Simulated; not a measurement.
# The (110) face of bcc W (6-atom slab): surface electronic structure, part 2 of 3

Aim: the bands that angle-resolved photoemission would see on the (110) face of bcc W (6-atom slab), and the vacuum level. Spin–orbit coupling is left out of the bands unless a step names it.

What experiments report for this system:
- Work function, clean W(110), literature thermionic value: 5.25 eV (thermionic emission (literature); single crystal used for calibration; Literature thermionic value used here to calibrate the spectrometer). Quoted in “Viable thermionic emission from graphene-covered metals”, 2012, arxiv:1204.5260.
- Band energy, binding energy below Fermi level of the Dirac-like surface resonance crossing at surface Gamma (kx = 0, ky = 0): 1.25 eV (spin-resolved time-of-flight momentum microscopy (ARPES); clean W(110) single-crystal surface; Surface resonance overlapping bulk bands, not a true gap state; crossing energy read from momentum-microscopy band sections.). “Spin texture of time-reversal symmetry invariant surface states on W(110)”, 2016, pmc:4942615.
- Relaxation, clean W(110), change of second interlayer spacing d23: 0 % (earlier experiment quoted in table; clean W(110) surface; quoted from earlier experiment, printed as 0 without uncertainty; caption gives percentage of the bulk lattice constant). Quoted in “Strain relaxation in small adsorbate islands: O on W(110)”, 2008, arxiv:0804.3953.

DFT, PBEsol, plane-wave PAW, scalar-relativistic; PAW set soft_1.

So far, work function, upper face (eV): step 2 (relaxation) 4.86.

## 3. Bands by layer

The main run: bands along the zone's path, each state's share in the top and middle regions, the DOS and the planar potential.

Input file input.yaml:

```yaml
crystal:
  lattice:
    - [3.165, 0.0, 0.0]
    - [1.5825, 2.2379929625, 0.0]
    - [0.0, 0.0, 25.1899648123]
  atoms:
    - { symbol: W, position: [0.0, 0.0, 0.7178913332] }
    - { symbol: W, position: [0.5, 0.0, 0.6329193706] }
    - { symbol: W, position: [0.0, 0.0, 0.544422312] }
    - { symbol: W, position: [0.5, 0.0, 0.455577688] }
    - { symbol: W, position: [0.0, 0.0, 0.3670806294] }
    - { symbol: W, position: [0.5, 0.0, 0.2821086668] }
kpoints:
  mp_grid: { grid: [16, 16, 1] }
scf:
  occupations: { method: fermi_dirac, width: 0.05 }
  n_extra_bands: 8
hamiltonian:
  xc: pbesol
  pseudopotentials: { kind: paw, paw: { folder: soft_1 }, xc_functional: pbe }
output:
  forces: true
  write_potential: true
  volumetric_format: []
  dos:
    projected: true
    de: 0.05
    e_range: [-30, 12]
    method: { smearing: { sigma: 0.15, scheme: gaussian } }
  eigenstates:
    kpoints:
      - [0.5, 0.0, 0.0]
      - [0.45, 0.0, 0.0]
      - [0.4, 0.0, 0.0]
      - [0.35, 0.0, 0.0]
      - [0.3, 0.0, 0.0]
      - [0.25, 0.0, 0.0]
      # [... 30 more points ...]
      - [0.44444444, -0.44444444, 0.0]
      - [0.47222222, -0.47222222, 0.0]
    e_range: [-8.0, 4.0]
    unfold:
      supercell_matrix: [[1, 0, 0], [0, 1, 0], [0, 0, 1]]
      layers:
        axis: 3
        edges: [0.123315, 0.411329, 0.411429, 0.588571, 0.588671, 0.876684]
```

Run with:

```console
dft run input.yaml --threads 4 --pin off --max-ram 11264MiB --backend cpu --events-out ev --progress --plain --runs-dir out
```

Numbers of over 12 decimals in the logs are rounded to 6 here.

The log of the run:

```text
[...]
Crystal: 6 atoms, lattice volume = 178.427 Å³
Basis set: ecut = 420 eV, 3543 PW (Γ), exchange–correlation on 48×40×360 points (8 copies of the dense FFT grid, shifted against one another)
Bands: 50, of which v1, the nominal top of the filled ones, is band 42 counted from 1 (41 counted from 0)
Symmetry: 8 space group operations
[...]
k-points: 73 of 256
[...]
SCF iter   1: F=—  HF=-61544.833250 eV  |F-HF|=—  |Δ(HF+E_count)|=         —  Δρ=5.00e-2  dr2=2.18e1  ethr=3.10e-3  ⟨swp⟩=9.9  Hψ=18124  notcnv=0  defer=1
[...]
SCF iter  10: F=-61542.353154 eV  HF=-61542.353154 eV  |F-HF|=1.19e-8  |Δ(HF+E_count)|=   1.40e-7  Δρ=3.79e-6  dr2=2.75e-8  ethr=1.19e-10  ⟨swp⟩=16.9  Hψ=33920  notcnv=0
SCF 1 converged in 10 iterations: F = -61542.353154 eV  dr2 = 2.75e-8
[...]
NSCF: frozen V_eff on 38 k-points
[...]
SCF converged after 10 iterations
Free energy (F): -61542.353154 eV
[...]
Internal energy: -61542.319511 eV  (E = F + TS)
E sigma→0 (E₀):  -61542.336333 eV
Entropy (-TS):   -0.033643 eV (-5.607 meV/atom)
Fermi energy:    9.624613 eV
[...]
--- Forces (eV/Å), atoms counted from 1 ---
  atom   1  W      0.00000000     0.00000000    -0.02288581
  atom   2  W      0.00000000     0.00000000     0.03186278
  atom   3  W      0.00000000     0.00000000    -0.15429859
  atom   4  W      0.00000000     0.00000000     0.15429859
  atom   5  W      0.00000000     0.00000000    -0.03186278
  atom   6  W      0.00000000     0.00000000     0.02288581
  max |Σ_I F_I| component: 3.82e-17 eV/Å
--- Band table (eV; the first three rows and the last of 73) ---
  k-point 0: bands = [... 38 lower, 8.4548, 8.4603, 8.5031, 8.5346, 9.1792, 9.8045, 10.4238, 10.5271, ... 4 higher]
  k-point 1: bands = [... 38 lower, 8.4503, 8.4651, 8.4760, 8.5278, 9.1069, 9.4377, 9.8212, 10.4539, ... 4 higher]
  k-point 2: bands = [... 38 lower, 8.3970, 8.4312, 8.7702, 8.8228, 8.8836, 8.9469, 9.1176, 9.7768, ... 4 higher]
  k-point 72: bands = [... 38 lower, 7.9451, 8.0674, 8.5889, 8.6944, 8.8070, 9.7375, 10.7610, 10.9635, ... 4 higher]
```

It took 11 s on 4 threads of Intel Xeon 6975P-C (Granite Rapids), shared host; peak memory 0.8 GiB.

The column dr2 measures how far the density is from self-consistency, as an energy; F and HF (Harris–Foulkes) agree once it is small.

This step gave:

```yaml
free_energy: -61542.3532 eV
energy_at_zero_smearing: -61542.3363 eV
smearing_term_ts: 0.03364 eV
fermi_energy: 9.625 eV
zero_of_energy: Fermi level
share_of_occupied_states_in_no_projected_shell: 0.0226 of the occupied states in the window
dos_at_the_fermi_level: 4.034 states/eV/cell
work_function_upper_face: 4.920 eV
work_function_lower_face: 4.920 eV
```

A(k,E), total over k along the path and E. Zero: Fermi level.

Ten even steps from '_' (0.1 eV⁻¹) to '@' (8.6 eV⁻¹), each cell a mean:
```
__..__..::::::::**++----......__::::::::::==--::--::::--::__
__..____----::::++--::____....__..--::::==--..__..----::..__
--....__--::::++====::__..::::__..--::--==..____--::----..--
..::....--====**++**::....::::__::--======..__..--..::::::..
__::------##@@%%##::..--....::------@@@@++++--==::....::::__
--::--++******##%%........::::==++******%%**++==..::::------
::--++****++--==**--::__..::--******====++##----::----==--::
..::++**==::..--====::......--++++--....--++**------==--::..
--==++==--::::::::--::------++==--::::::--==**++======--==--
**++**==--::::::..::--::--**++++--::::::::::==++++--==++++**
++==::::::::::____::::..--++--::::::--::__..::--==++++++==++
....______________::::::......______________::::--==++==::..
__....____________::::::........__________..----==####::::..
------::________..======--------..________::::==##**++--::--
::....::..______::--++--::::....::________--..==++....==::..
::::::::::____..::..--++--::::::::..____::....::______::--::
--::..__::..__::....::====--::....--__..--......________----
--==::....----::......::--==--....::----......__________..--
....::....::--..__....__....::....__--::__....____________..
____......______....__________::....____..__________________
______..__..__....____________..__..__..__..________________
______..__....__..______________..__....____________________
```
Columns: k along the path (Å⁻¹) from 0 to 6.16 (not evenly spaced); rows upwards: E (eV) from -7.7 to 0.353.

A(k,E), top over k along the path and E. Zero: Fermi level.

Ten even steps from '0' (0.02 eV⁻¹) to '9' (3.04 eV⁻¹), each cell a mean:
```
020222226532111032222432321330
020034235330011014234410244320
211043364420122014235100434412
122134465620122124445111422211
014437986212112433996644211220
223566557111122456556654122323
235654336320023565334532223431
125531123321113542112453233221
344322222323345432222455333343
654432221221365432222245433556
431222200121232122220123455433
100000000121110000000023355311
011000000222101100000132466220
333200002444433310000223654323
221210002243222130000313310321
222220012134322121002112000132
321022031123432013013111000023
232113421112223102441110000012
112101210100011110220110000000
001110001000000111001100000000
000101011000000101010100000000
000100101000000010110000000000
```
Columns: k along the path (Å⁻¹) from 0 to 6.16 (not evenly spaced); rows upwards: E (eV) from -7.7 to 0.353.

A(k,E), middle over k along the path and E. Zero: Fermi level.

Values in eV⁻¹, 12 rows by 16 columns, each cell a mean:
```
0.27 0.13 0.51 0.41 1.26 1.02 0.50 0.24 0.23 0.49 0.50 0.90 0.37 0.52 0.69 0.26
0.74 0.19 0.60 0.67 1.18 0.65 0.43 0.60 0.17 0.69 0.71 0.29 0.33 0.35 0.29 0.68
0.59 0.65 1.10 2.27 1.80 0.53 0.70 0.80 0.50 1.52 2.00 0.90 0.88 0.34 0.57 0.63
0.72 1.69 2.03 1.58 1.85 0.72 0.33 0.79 1.99 1.91 1.80 2.32 1.00 1.04 1.29 0.79
0.73 1.56 1.17 0.72 1.04 0.80 0.61 0.92 1.69 0.89 0.78 1.55 1.63 1.27 1.19 0.78
1.86 1.45 0.88 0.73 0.50 0.73 1.04 1.83 1.24 0.81 0.72 0.66 1.26 1.27 1.56 1.73
0.48 0.30 0.19 0.19 0.25 0.70 0.60 0.43 0.24 0.20 0.17 0.39 0.90 1.42 1.29 0.65
0.67 0.57 0.14 0.06 0.43 1.40 0.73 0.62 0.50 0.08 0.07 0.54 1.34 2.14 1.41 0.68
0.57 0.55 0.44 0.10 0.67 1.08 1.33 0.53 0.63 0.24 0.18 0.59 0.88 0.27 0.63 0.76
1.35 0.63 0.66 0.64 0.49 0.60 1.27 1.29 0.42 0.73 0.69 0.46 0.36 0.07 0.11 1.15
0.25 0.58 0.40 0.61 0.37 0.31 0.19 0.35 0.52 0.48 0.53 0.38 0.15 0.04 0.04 0.16
0.06 0.34 0.28 0.43 0.33 0.08 0.05 0.06 0.38 0.34 0.38 0.34 0.04 0.02 0.02 0.05
```
Columns: k along the path (Å⁻¹) from 0 to 6.16 (not evenly spaced); rows upwards: E (eV) from -7.7 to 0.353.

Peaks of A(k,E) at the labelled points: for each region the eleven nearest the zero at most, each over 6 % of that point's highest, and the highest may be left out; weight and spread sum the levels within three half widths or 0.3 eV, so near peaks share levels. Peaks of the spectral function, the first 40 of 113 rows:

| point | weight on | E (eV) | A (1/eV) | weight near the peak | rms spread of levels (eV) |
| --- | --- | --- | --- | --- | --- |
| (½,0) | total | -6.16 | 4.621 | 2 | 0 |
| (½,0) | total | -5.6 | 4.721 | 2 | 0 |
| (½,0) | total | -4.72 | 4.575 | 2 | 0 |
| (½,0) | total | -3.54 | 5.403 | 4 | 0.164 |
| (½,0) | total | -3.22 | 6.068 | 6 | 0.249 |
| (½,0) | total | -2.96 | 5.646 | 4 | 0.14 |
| (½,0) | total | -1.74 | 4.498 | 2 | 0 |
| (½,0) | total | -0.56 | 4.443 | 2 | 0 |
| (½,0) | top | -5.6 | 1.779 | 0.775 | 0 |
| (½,0) | top | -4.72 | 1.638 | 0.721 | 0 |
| (½,0) | top | -3.52 | 1.263 | 1.18 | 0.153 |
| (½,0) | top | -3.2 | 2.268 | 1.955 | 0.222 |
| (½,0) | top | -2.96 | 2.146 | 1.582 | 0.14 |
| (½,0) | top | -1.74 | 1.497 | 0.665 | 0 |
| (½,0) | top | -0.56 | 1.38 | 0.617 | 0 |
| (½,0) | middle | -6.16 | 2.33 | 1.054 | 0 |
| (½,0) | middle | -5.6 | 1.162 | 0.448 | 0 |
| (½,0) | middle | -4.72 | 1.3 | 0.557 | 0 |
| (½,0) | middle | -3.54 | 2.906 | 1.639 | 0.139 |
| (½,0) | middle | -3.24 | 1.55 | 2.088 | 0.251 |
| (½,0) | middle | -2.96 | 1.354 | 0.835 | 0.139 |
| (½,0) | middle | -1.74 | 1.501 | 0.669 | 0 |
| (½,0) | middle | -0.56 | 1.682 | 0.765 | 0 |
| Γ | total | -3.56 | 2.855 | 2 | 0.135 |
| Γ | total | -3.32 | 2.952 | 2 | 0.135 |
| Γ | total | -2.74 | 2.687 | 1 | 0 |
| Γ | total | -2.04 | 3.424 | 2 | 0.146 |
| Γ | total | -1.52 | 6.612 | 8 | 0.236 |
| Γ | total | -1.16 | 10.26 | 7 | 0.176 |
| Γ | total | -0.46 | 2.927 | 1 | 0 |
| Γ | total | 0.18 | 2.719 | 1 | 0 |
| Γ | top | -7.52 | 0.703 | 0.313 | 0 |
| Γ | top | -6.22 | 1.855 | 1.043 | 0.124 |
| Γ | top | -3.3 | 1.141 | 0.678 | 0.129 |
| Γ | top | -2.74 | 0.795 | 0.286 | 0 |
| Γ | top | -1.48 | 2.213 | 2.693 | 0.226 |
| Γ | top | -1.16 | 3.63 | 2.391 | 0.165 |
| Γ | top | -0.44 | 1.208 | 0.437 | 0 |
| Γ | top | 0.18 | 1.142 | 0.439 | 0 |
| Γ | middle | -6.54 | 1.528 | 0.914 | 0.139 |

The DOS has structure finer than the step of the table below, so its rows give means over 0.5 eV, whole bins alone (the curve runs from -11.3 to 0.125 eV). Peaks (eV: height): total -4.67: 6.82, -2.98: 9.47, -1.98: 8.23, -0.07: 4.11; W 5d -4.67: 5.53, -2.98: 8.97, -1.98: 7.18; W 6s -6.08: 1.56, -5.28: 1.36, -4.67: 1.16, -1.77: 0.730; W 6p* -2.88: 0.237, -1.77: 0.392, -0.97: 0.342, -0.17: 0.385.

* holds the states left over by the projection beside any projected weight of its own. The DOS by E, zero at the Fermi level; means over each step; values in states/eV/cell:

| E (eV) | total | W 5d | W 6s | W 6p* |
| --- | --- | --- | --- | --- |
| -10.0 | 1.3e-4 | 0 | 1.3e-4 | 1.0e-6 |
| -9.5 | 0.0750 | 1.5e-4 | 0.0740 | 7.8e-4 |
| -9.0 | 0.206 | 0.00132 | 0.201 | 0.00341 |
| -8.5 | 0.372 | 0.00755 | 0.355 | 0.00897 |
| -8.0 | 0.423 | 0.0160 | 0.394 | 0.0125 |
| -7.5 | 0.643 | 0.0502 | 0.572 | 0.0214 |
| -7.0 | 0.825 | 0.113 | 0.683 | 0.0287 |
| -6.5 | 1.32 | 0.404 | 0.878 | 0.0390 |
| -6.0 | 3.27 | 1.83 | 1.37 | 0.0627 |
| -5.5 | 4.23 | 2.94 | 1.22 | 0.0769 |
| -5.0 | 5.14 | 4.02 | 1.02 | 0.0997 |
| -4.5 | 5.76 | 4.77 | 0.867 | 0.119 |
| -4.0 | 3.27 | 2.92 | 0.268 | 0.0789 |
| -3.5 | 6.45 | 6.22 | 0.105 | 0.130 |
| -3.0 | 8.93 | 8.49 | 0.230 | 0.217 |
| -2.5 | 6.52 | 5.98 | 0.329 | 0.207 |
| -2.0 | 7.89 | 6.91 | 0.638 | 0.346 |
| -1.5 | 6.74 | 5.82 | 0.609 | 0.315 |
| -1.0 | 4.63 | 3.76 | 0.544 | 0.325 |
| -0.5 | 3.34 | 2.78 | 0.298 | 0.266 |

Sums over each group's atoms; a table of it gives point samples, which can step over narrow peaks. Table of DOS of the group by E, zero at the Fermi level; 7 of 10 lines; values in states/eV:

| E (eV) | other layers: W 5d | layer 3: W 5d | middle: W 5d | layer 2: W 5d | layer 1: W 5d | other layers: W 6s | layer 1: W 6s |
| --- | --- | --- | --- | --- | --- | --- | --- |
| -11.22 | 0 | 0 | 0 | 0 | 0 | 0 | 0 |
| -10.82 | 0 | 0 | 0 | 0 | 0 | 0 | 0 |
| -10.43 | 0 | 0 | 0 | 0 | 0 | 0 | 0 |
| -9.82 | 0 | 0 | 0 | 0 | 0 | 3.5e-5 | 6.4e-6 |
| -9.43 | 8.4e-5 | 1.7e-5 | 1.7e-5 | 5.3e-5 | 3.1e-5 | 0.0234 | 0.00425 |
| -9.03 | 4.6e-4 | 1.3e-4 | 1.3e-4 | 2.2e-4 | 2.4e-4 | 0.0438 | 0.00786 |
| -8.62 | 0.00180 | 5.8e-4 | 5.8e-4 | 0.00128 | 5.1e-4 | 0.0920 | 0.0225 |
| -8.03 | 0.00400 | 0.00272 | 0.00272 | 0.00233 | 0.00167 | 0.117 | 0.0290 |
| -7.62 | 0.0118 | 0.00933 | 0.00933 | 0.00687 | 0.00491 | 0.180 | 0.0470 |
| -7.22 | 0.0188 | 0.0155 | 0.0155 | 0.0117 | 0.00713 | 0.183 | 0.0653 |
| -6.83 | 0.0404 | 0.0340 | 0.0340 | 0.0262 | 0.0142 | 0.232 | 0.0753 |
| -6.22 | 0.302 | 0.302 | 0.302 | 0.219 | 0.0826 | 0.371 | 0.142 |
| -5.83 | 0.580 | 0.435 | 0.435 | 0.425 | 0.155 | 0.418 | 0.175 |
| -5.42 | 0.969 | 0.586 | 0.586 | 0.706 | 0.262 | 0.406 | 0.188 |
| -5.03 | 1.15 | 0.639 | 0.639 | 0.827 | 0.320 | 0.319 | 0.188 |
| -4.42 | 1.58 | 0.674 | 0.674 | 0.895 | 0.685 | 0.286 | 0.214 |
| -4.03 | 1.01 | 0.480 | 0.480 | 0.555 | 0.455 | 0.105 | 0.0837 |
| -3.62 | 1.35 | 0.920 | 0.920 | 0.877 | 0.474 | 0.0385 | 0.0310 |
| -3.23 | 2.66 | 1.49 | 1.49 | 1.68 | 0.973 | 0.0640 | 0.0411 |
| -2.62 | 1.85 | 1.05 | 1.05 | 0.919 | 0.936 | 0.0827 | 0.0484 |
| -2.23 | 1.97 | 1.19 | 1.19 | 0.911 | 1.06 | 0.143 | 0.0721 |
| -1.82 | 2.30 | 1.23 | 1.23 | 0.878 | 1.42 | 0.210 | 0.126 |
| -1.43 | 2.14 | 0.716 | 0.716 | 0.656 | 1.48 | 0.245 | 0.188 |
| -0.82 | 1.32 | 0.315 | 0.315 | 0.382 | 0.934 | 0.185 | 0.146 |
| -0.42 | 0.955 | 0.270 | 0.270 | 0.290 | 0.666 | 0.124 | 0.103 |
| -0.03 | 1.27 | 0.394 | 0.394 | 0.381 | 0.889 | 0.171 | 0.133 |

This run's widths, added to any smearing of the DOS itself: Gaussian 0.1 eV, Lorentzian 0.1 eV plus 0.05 an eV of depth. Table of intensity by binding energy, zero at the Fermi level; values in % of the maximum within 13 eV:

| binding energy (eV) | 21.2 eV | 40.8 eV | 600 eV | 1486.7 eV | 9251.7 eV |
| --- | --- | --- | --- | --- | --- |
| -1.0 | 1.31 | 1.37 | 1.33 | 1.32 | 1.42 |
| -0.5 | 2.32 | 2.47 | 2.36 | 2.32 | 2.50 |
| 0.0 | 23.0 | 25.5 | 23.3 | 22.9 | 24.8 |
| 0.5 | 37.8 | 41.8 | 38.1 | 37.4 | 39.7 |
| 1.0 | 51.8 | 57.5 | 52.7 | 51.6 | 56.2 |
| 1.5 | 75.7 | 81.8 | 76.4 | 75.4 | 79.4 |
| 2.0 | 86.3 | 87.6 | 87.4 | 86.9 | 91.1 |
| 2.5 | 77.2 | 77.6 | 77.6 | 77.5 | 79.1 |
| 3.0 | 99.6 | 99.5 | 99.6 | 99.6 | 99.6 |
| 3.5 | 75.4 | 71.9 | 75.7 | 76.1 | 76.1 |
| 4.0 | 43.9 | 43.6 | 44.7 | 44.5 | 47.0 |
| 4.5 | 55.5 | 55.1 | 57.9 | 57.3 | 64.0 |
| 5.0 | 46.9 | 44.9 | 50.1 | 49.6 | 58.3 |
| 5.5 | 34.6 | 32.5 | 38.4 | 37.7 | 48.3 |
| 6.0 | 22.0 | 20.3 | 26.0 | 25.2 | 36.8 |
| 6.5 | 8.68 | 8.04 | 11.7 | 11.0 | 19.7 |
| 7.0 | 3.86 | 3.63 | 6.19 | 5.63 | 12.5 |
| 7.5 | 2.19 | 2.08 | 4.07 | 3.61 | 9.15 |
| 8.0 | 1.36 | 1.30 | 2.77 | 2.42 | 6.60 |
| 8.5 | 0.939 | 0.907 | 2.07 | 1.79 | 5.16 |
| 9.0 | 0.680 | 0.660 | 1.40 | 1.22 | 3.37 |
| 9.5 | 0.526 | 0.511 | 0.889 | 0.801 | 1.88 |
| 10.0 | 0.426 | 0.414 | 0.571 | 0.536 | 0.964 |
| 10.5 | 0.355 | 0.346 | 0.439 | 0.419 | 0.667 |
| 11.0 | 0.302 | 0.295 | 0.360 | 0.347 | 0.518 |

Maxima picked by a test of local sharpness, so broad peaks and shoulders can be missing; peaks within 0.45 eV of a curve's cut are left out. Valence peaks, by row:

| photon energy (eV) | binding energy (eV) | height (% of the maximum within 13 eV) | main shell | its share (%) |
| --- | --- | --- | --- | --- |
| 21.2 | 4.6 | 56.99 | W 5d | 99.69 |
| 21.2 | 3 | 100 | W 5d | 99.73 |
| 21.2 | 1.95 | 86.83 | W 5d | 99.49 |
| 21.2 | 0.15 | 37.19 | W 5d | 98.9 |
| 40.8 | 4.6 | 56.28 | W 5d | 99.79 |
| 40.8 | 3 | 100 | W 5d | 99.88 |
| 40.8 | 1.85 | 89.27 | W 5d | 99.77 |
| 40.8 | 0.15 | 41.46 | W 5d | 99.57 |
| 600 | 4.65 | 59.78 | W 5d | 94.31 |
| 600 | 3 | 100 | W 5d | 98.85 |
| 600 | 1.95 | 87.98 | W 5d | 97.09 |
| 600 | 0.15 | 37.71 | W 5d | 95.34 |
| 1487 | 4.65 | 59.16 | W 5d | 95.7 |
| 1487 | 3 | 100 | W 5d | 99.1 |
| 1487 | 1.95 | 87.45 | W 5d | 97.73 |
| 1487 | 0.15 | 36.94 | W 5d | 96.31 |
| 9252 | 4.65 | 67 | W 5d | 81.85 |
| 9252 | 3 | 100 | W 5d | 95.88 |
| 9252 | 1.9 | 91.88 | W 5d | 89.69 |
| 9252 | 0.2 | 40.38 | W 5d | 84.5 |

The planar mean, electrostatic potential oscillates, so the rows of the table below give means over windows of 2.24 Å about each position, cut where the curve ends. Its maxima inside the range that stand out by 2 % of the span (Å: eV): 8.1: -3.72, 10.4: -2.82, 12.6: -2.63, 14.8: -2.82, 17.1: -3.72. Its minima: 7.1: -18.2, 9.2: -18.7, 11.5: -18.6, 13.7: -18.6, 16.0: -18.7, 18.1: -18.2.

From the Fermi level. Planar mean, electrostatic potential against z; means over each step:

z (Å), planar mean, electrostatic potential (eV) and a bar from the least value:
```
     1.12        4.9 ##############################
     3.36        4.9 ##############################
     5.60        0.1 ######################
     7.84      -11.9 
    10.08      -11.4 #
    12.32      -11.3 #
    14.56      -11.4 #
    16.80      -12.1 
    19.04       -5.3 ############
    21.28        4.8 ##############################
    23.52        4.9 ##############################
```

Shapes are the site's partial DOS without matrix elements, which overweights lines from ligand s bands. The intensity, W L-beta5 by emission energy less the core level's binding energy, zero at the Fermi level; read off at these points:

| emission energy less the core level's binding energy (eV) | intensity, W L-beta5 (% of the unpolarised maximum) |
| --- | --- |
| -11.00 | 13.2 |
| -10.50 | 14.9 |
| -10.00 | 17.1 |
| -9.50 | 19.7 |
| -9.00 | 22.9 |
| -8.50 | 26.8 |
| -8.00 | 31.5 |
| -7.50 | 37.2 |
| -7.00 | 44.0 |
| -6.50 | 51.7 |
| -6.00 | 60.2 |
| -5.50 | 69.0 |
| -5.00 | 77.6 |
| -4.50 | 85.5 |
| -4.00 | 92.2 |
| -3.50 | 97.1 |
| -3.00 | 99.7 |
| -2.78 | 100.0 |
| -2.50 | 99.5 |
| -2.00 | 96.3 |
| -1.50 | 90.4 |
| -1.00 | 82.3 |
| -0.50 | 72.9 |
| 0.00 | 63.0 |
| 0.50 | 53.5 |
| 1.00 | 45.0 |

[end of part 2 of 3]

[Logs are printed without paths, hosts, clocks, repeated set-up lines and the standing remarks that a program may print on its own settings, such as how far it seeks lower states.]

[Hosts, paths, dates, database ids (printed as entryN), source tags and the programs' standing remarks are cut or masked in the printed files.]

[Maps of the electrostatic potential energy from the program leave out the sawtooth potential of an applied field or a dipole correction, so their vacuum need not be flat; work functions include it.]
